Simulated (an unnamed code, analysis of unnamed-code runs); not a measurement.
# monolayer As2O3 with As_O (site 2)

We look for the structure, spin, formation energy and gap states of neutral As_O (site 2) in monolayer As2O3. Model: a cell of 60 host atoms with 1 O taken out and 1 As put in.

Program: the unnamed code. Level of theory: plane-wave PAW DFT, PBE; supercells relaxed in a periodic cell with vacuum, the primitive cell and the final single points with the Coulomb interaction cut along the normal. Results are calculated unless marked as measured.

This is a report of a sequence of runs, with most program output left out.

## (1) Starting point

The cell holds 60 atoms: 25 As and 35 O. Cell: a = 16.769 Å, b = 14.114 Å, c = 31.000 Å, α = 90.0°, β = 90.0°, γ = 90.0°. It derives from As2O3 (As2O3 monolayer (from P2_1/c)), repeated 2×3×1. Vacuum lies along c. Nearest the centre at fractional (0.353, 0.480, 0.534): As18 at 0.03 Å, As12 at 1.79 Å, As14 at 1.86 Å, O20 at 2.68 Å, O15 at 2.72 Å, O16 at 2.77 Å, O19 at 2.78 Å, O9 at 3.58 Å.

Coordinates:

```xyz
60
Lattice="16.7689 0.0000 0.0000 0.0000 14.1141 0.0000 0.0000 0.0000 31.0000" Properties=species:S:1:pos:R:3
As    0.0700    0.0226   14.4338
As    7.6778    2.3749   16.5662
As    2.8907    4.4907   15.9815
As    4.8572    2.1383   15.0185
O     7.8301    3.0787   14.8779
O     8.3021    0.7263   16.1221
O     1.8423    4.4425   14.4778
O     5.9056    2.0901   16.5222
O     4.3704    3.8840   15.1155
O     3.3774    1.5317   15.8845
As    0.0700    4.7273   14.4338
As    7.6778    7.0796   16.5662
As    2.8907    9.1954   15.9815
As    4.8572    6.8430   15.0185
O     7.8301    7.7834   14.8779
O     8.3021    5.4310   16.1221
O     1.8423    9.1472   14.4778
As    5.9056    6.7948   16.5222
O     4.3704    8.5888   15.1155
O     3.3774    6.2364   15.8845
As    0.0700    9.4320   14.4338
As    7.6778   11.7843   16.5662
As    2.8907   13.9001   15.9815
As    4.8572   11.5477   15.0185
O     7.8301   12.4881   14.8779
O     8.3021   10.1357   16.1221
O     1.8423   13.8519   14.4778
O     5.9056   11.4995   16.5222
O     4.3704   13.2935   15.1155
O     3.3774   10.9411   15.8845
As    8.4544    0.0226   14.4338
As   16.0623    2.3749   16.5662
As   11.2751    4.4907   15.9815
As   13.2416    2.1383   15.0185
O    16.2146    3.0787   14.8779
O    16.6866    0.7263   16.1221
O    10.2267    4.4425   14.4778
O    14.2900    2.0901   16.5222
O    12.7548    3.8840   15.1155
O    11.7619    1.5317   15.8845
As    8.4544    4.7273   14.4338
As   16.0623    7.0796   16.5662
As   11.2751    9.1954   15.9815
As   13.2416    6.8430   15.0185
O    16.2146    7.7834   14.8779
O    16.6866    5.4310   16.1221
O    10.2267    9.1472   14.4778
O    14.2900    6.7948   16.5222
O    12.7548    8.5888   15.1155
O    11.7619    6.2364   15.8845
As    8.4544    9.4320   14.4338
As   16.0623   11.7843   16.5662
As   11.2751   13.9001   15.9815
As   13.2416   11.5477   15.0185
O    16.2146   12.4881   14.8779
O    16.6866   10.1357   16.1221
O    10.2267   13.8519   14.4778
O    14.2900   11.4995   16.5222
O    12.7548   13.2935   15.1155
O    11.7619   10.9411   15.8845
```

The cell's shortest repeat is 14.1 Å.

## (2) The perfect sheet

One layer is cut from the bulk crystal and relaxed, atoms and in-plane cell, with the Coulomb interaction cut along the normal so that the layer doesn't feel its images.

Input file cell/input.yaml:

```yaml
crystal:
  lattice:
    - [8.0131, 0.0, 0.0]
    - [0.0, 4.5717, 0.0]
    - [0.0, 0.0, 26.170307]
  atoms:
    - { symbol: As, position: [0.0, 0.0, 0.4585349] }
    - { symbol: As, position: [0.9240754, 0.5, 0.5414651] }
    - { symbol: As, position: [0.3400027, 0.95924, 0.5175331] }
    - { symbol: As, position: [0.5840727, 0.45924, 0.4824669] }
    - { symbol: O, position: [0.9312478, 0.65046, 0.477943] }
    - { symbol: O, position: [0.9928276, 0.15046, 0.522057] }
    - { symbol: O, position: [0.2181665, 0.94066, 0.4602838] }
    - { symbol: O, position: [0.7059089, 0.44066, 0.5397162] }
    - { symbol: O, position: [0.5253417, 0.83316, 0.4867045] }
    - { symbol: O, position: [0.3987336, 0.33316, 0.5132955] }
  periodic: [true, true, false]
basis:
  ecutwfc: 420
  xc_grid: 2
hamiltonian:
  xc: pbe
kpoints:
  mp_grid: { grid: [4, 7, 1] }
scf:
  occupations: { method: fermi_dirac, width: 0.02 }
  max_iter: 60
relax:
  f_tol: 0.005
  max_steps: 60
  cell: {}
output:
  forces: true
checkpoint:
  write: "../cell.run"
  compress: false
  write_wavefunctions: false
  write_every: 100000
```

Command:

```sh
$ dft run input.yaml --threads 8 --pin off --max-ram 13189MiB --backend cpu --events-out ev --progress --plain --runs-dir out
```

The job ended after 2.6 min (8 threads of Arm Neoverse N1, shared host; peak memory 2.7 GiB).

The in-plane vectors went from 8.013 and 4.572 Å, as in the bulk, to 8.384 and 4.705 Å; the layer is 2.13 Å thick between its outer atoms.

## (3) Does the sheet stay flat and symmetric?

The defect-free supercell is relaxed from atoms displaced by 0.08 Å at random. A buckling or a charge-density wave of the sheet itself would otherwise be counted to the defect.

Input file pristine.relax/input.yaml:

```yaml
crystal:
  lattice:
    - [16.7688507333, 0.0, 0.0]
    - [0.0, 14.1141082557, 0.0]
    - [0.0, 0.0, 14.0]
  atoms:
    - { symbol: As, position: [0.0041739927, 0.0015996887, 0.4238403545] }
    - { symbol: As, position: [0.4578636973, 0.1682663554, 0.5761596455] }
    - { symbol: As, position: [0.1723827951, 0.3181694023, 0.5343931529] }
    - { symbol: As, position: [0.2896548949, 0.1515027357, 0.4656068471] }
[... 50 atom lines left out ...]
    - { symbol: O, position: [0.9669455592, 0.8847936443, 0.4555656388] }
    - { symbol: O, position: [0.9950921308, 0.7181269776, 0.5444343612] }
    - { symbol: O, position: [0.6098615629, 0.9814214834, 0.4269835322] }
    - { symbol: O, position: [0.8521761271, 0.8147548167, 0.5730164678] }
    - { symbol: O, position: [0.7606269005, 0.9418557813, 0.4725325835] }
    - { symbol: O, position: [0.7014107895, 0.7751891146, 0.5274674165] }
basis:
  ecutwfc: 420
  xc_grid: 2
hamiltonian:
  xc: pbe
kpoints:
  mp_grid: { grid: [1, 1, 1] }
scf:
  occupations: { method: fermi_dirac, width: 0.01 }
  max_iter: 60
output:
  forces: true
relax:
  f_tol: 0.015
  max_steps: 100
  random_displacement: { amplitude: 0.08, seed: 5616 }
```

Elapsed: 2.3 min, on 8 threads; peak memory 3.4 GiB; 17 min of CPU time.

At the zone centre alone the symmetric supercell lies within 1 meV an atom of the primitive cell's dense mesh.

It ends 0.005 eV below the symmetric cell, so the symmetric sheet is kept as the host.

## (4) Band edges against the vacuum level

With the interaction cut along the normal, the potential far from the sheet is the zero of energy, so band edges and defect states of different cells share one scale, as long as a cell has no dipole along the normal.

Input file host/input.yaml:

```yaml
crystal:
  lattice:
    - [8.3844253667, 0.0, 0.0]
    - [0.0, 4.7047027519, 0.0]
    - [0.0, 0.0, 31.0]
  atoms:
    - { symbol: As, position: [0.0083479854, 0.0047990662, 0.4656053214] }
    - { symbol: As, position: [0.9157273946, 0.5047990662, 0.5343946786] }
    - { symbol: As, position: [0.3447655902, 0.954508207, 0.5155323917] }
    - { symbol: As, position: [0.5793097898, 0.454508207, 0.4844676083] }
    - { symbol: O, position: [0.9338911184, 0.6543809328, 0.4799328691] }
    - { symbol: O, position: [0.9901842616, 0.1543809328, 0.5200671309] }
    - { symbol: O, position: [0.2197231257, 0.9442644501, 0.467024821] }
    - { symbol: O, position: [0.7043522543, 0.4442644501, 0.532975179] }
    - { symbol: O, position: [0.5212538009, 0.8255673438, 0.4875953603] }
    - { symbol: O, position: [0.4028215791, 0.3255673438, 0.5124046397] }
  periodic: [true, true, false]
basis:
  ecutwfc: 420
  xc_grid: 2
hamiltonian:
  xc: pbe
kpoints:
  mp_grid: { grid: [2, 3, 1] }
  band_path: { path: [VBM, CBM], npoints: 1 }
scf:
  occupations: { method: fixed }
  max_iter: 60
output:
  forces: true
  eigenvalues: true
  write_potential: true
  volumetric_format: npy
```

Elapsed: 61 s, on 8 threads; peak memory 3.2 GiB; 7.9 min of CPU time.

The band edges were searched for over the zone, on the density of this mesh. The valence top lies 6.19 eV and the conduction bottom 2.21 eV below the vacuum level: a gap of 3.98 eV.

## (5) Relaxing the neutral defect

Atoms start from random displacements, so no symmetry is imposed. The relaxation runs in a plain periodic cell, 16 Å high against 31 Å with the cut-off, with 14 Å between the perfect sheet and its image; that is cheaper, but a defect with a dipole feels the field of its images there. The electron count is odd, and the moment is held at 1 μB.

Input file q0_M1.relax/input.yaml:

```yaml
crystal:
  lattice:
    - [16.76885073, 0.0, 0.0]
    - [0.0, 14.11410826, 0.0]
    - [0.0, 0.0, 16.0]
  atoms:
    - { symbol: As, position: [0.00417399, 0.00159969, 0.43336031] }
    - { symbol: As, position: [0.4578637, 0.16826636, 0.56663969] }
    - { symbol: As, position: [0.1723828, 0.3181694, 0.53009401] }
    - { symbol: As, position: [0.28965489, 0.15150274, 0.46990599] }
    - { symbol: O, position: [0.46694556, 0.21812698, 0.46111993] }
    - { symbol: O, position: [0.49509213, 0.05146031, 0.53888007] }
    - { symbol: O, position: [0.10986156, 0.31475482, 0.43611059] }
    - { symbol: O, position: [0.35217613, 0.14808815, 0.56388941] }
[... 48 atom lines left out ...]
    - { symbol: O, position: [0.60986156, 0.98142148, 0.43611059] }
    - { symbol: O, position: [0.85217613, 0.81475482, 0.56388941] }
    - { symbol: O, position: [0.7606269, 0.94185578, 0.47596601] }
    - { symbol: O, position: [0.70141079, 0.77518911, 0.52403399] }
basis:
  ecutwfc: 420
  xc_grid: 2
hamiltonian:
  xc: pbe
kpoints:
  mp_grid: { grid: [1, 1, 1] }
magnetization:
  spin_polarized: true
  initial_magnetization: 1
  spin_locking: { lock_magnetization: hard }
scf:
  occupations: { method: fixed }
  max_iter: 60
output:
  forces: true
relax:
  f_tol: 0.02
  max_steps: 80
  random_displacement: { amplitude: 0.05, seed: 5566 }
```

Run time: 17 min. Hardware: 8 threads; peak memory 6.3 GiB; 2.1 h of CPU time.

In the next tables energies count from the displaced start, and moves from the positions in the input.

Step by step:

```
step  energy less that of the first step (eV)  largest force component (eV/Å)
   1                                   0.0000                         21.9250
   2                                  -8.1945                          7.6519
   3                                 -10.6995                          2.4123
   4                                 -11.3752                          1.1186
   5                                 -11.5409                          0.4211
   6                                 -11.6096                          0.4739
   7                                 -11.6415                          0.1885
   8                                 -11.6510                          0.0537
   9                                 -11.6552                          0.0198
  10                                 -11.6580                          0.0242
  11                                 -11.6592                          0.0278
  12                                 -11.6602                          0.0228
  13                                 -11.6573                          0.1385
  14                                 -11.6610                          0.0451
  15                                 -11.6617                          0.0307
  16                                 -11.6621                          0.0145
  17                                 -11.6621                          0.0145
```

Relaxation step 13 was tried and not accepted.

The atoms that moved most (Å, from the sites as typed, ahead of the random displacement, the mean shift of all atoms taken out):

```
atom      dx      dy      dz  length
As18   0.047   0.330   1.226   1.270
As12   0.567   0.101   0.187   0.605
As14   0.039  -0.078   0.478   0.485
  O9   0.016  -0.053   0.392   0.396
 O20  -0.066  -0.090   0.334   0.352
 O40  -0.036  -0.013  -0.342   0.344
 O39  -0.059  -0.003  -0.282   0.288
 O59  -0.002  -0.016  -0.283   0.283
```

The atoms nearest to the centre after the run:

```
atom  distance (Å)
As18         1.265
As14         1.458
As12         2.368
 O15         2.566
 O19         2.669
 O20         2.703
 O16         2.738
  O9         3.476
```

With the common shift of the atoms taken out, the largest displacement is 1.27 Å, and the sheet with its defect is 1.28 Å thicker than the perfect one.

(Part 1 of 2 ends here.)

[Logs are printed without paths, hosts, clocks, repeated set-up lines and the standing remarks that a program may print on its own settings, such as how far it seeks lower states.]

[Hosts, paths, dates, database ids (printed as entryN), source tags and the programs' standing remarks are cut or masked in the printed files.]

[Maps of the electrostatic potential energy from the unnamed code leave out the sawtooth potential of an applied field or a dipole correction, so their vacuum need not be flat.]
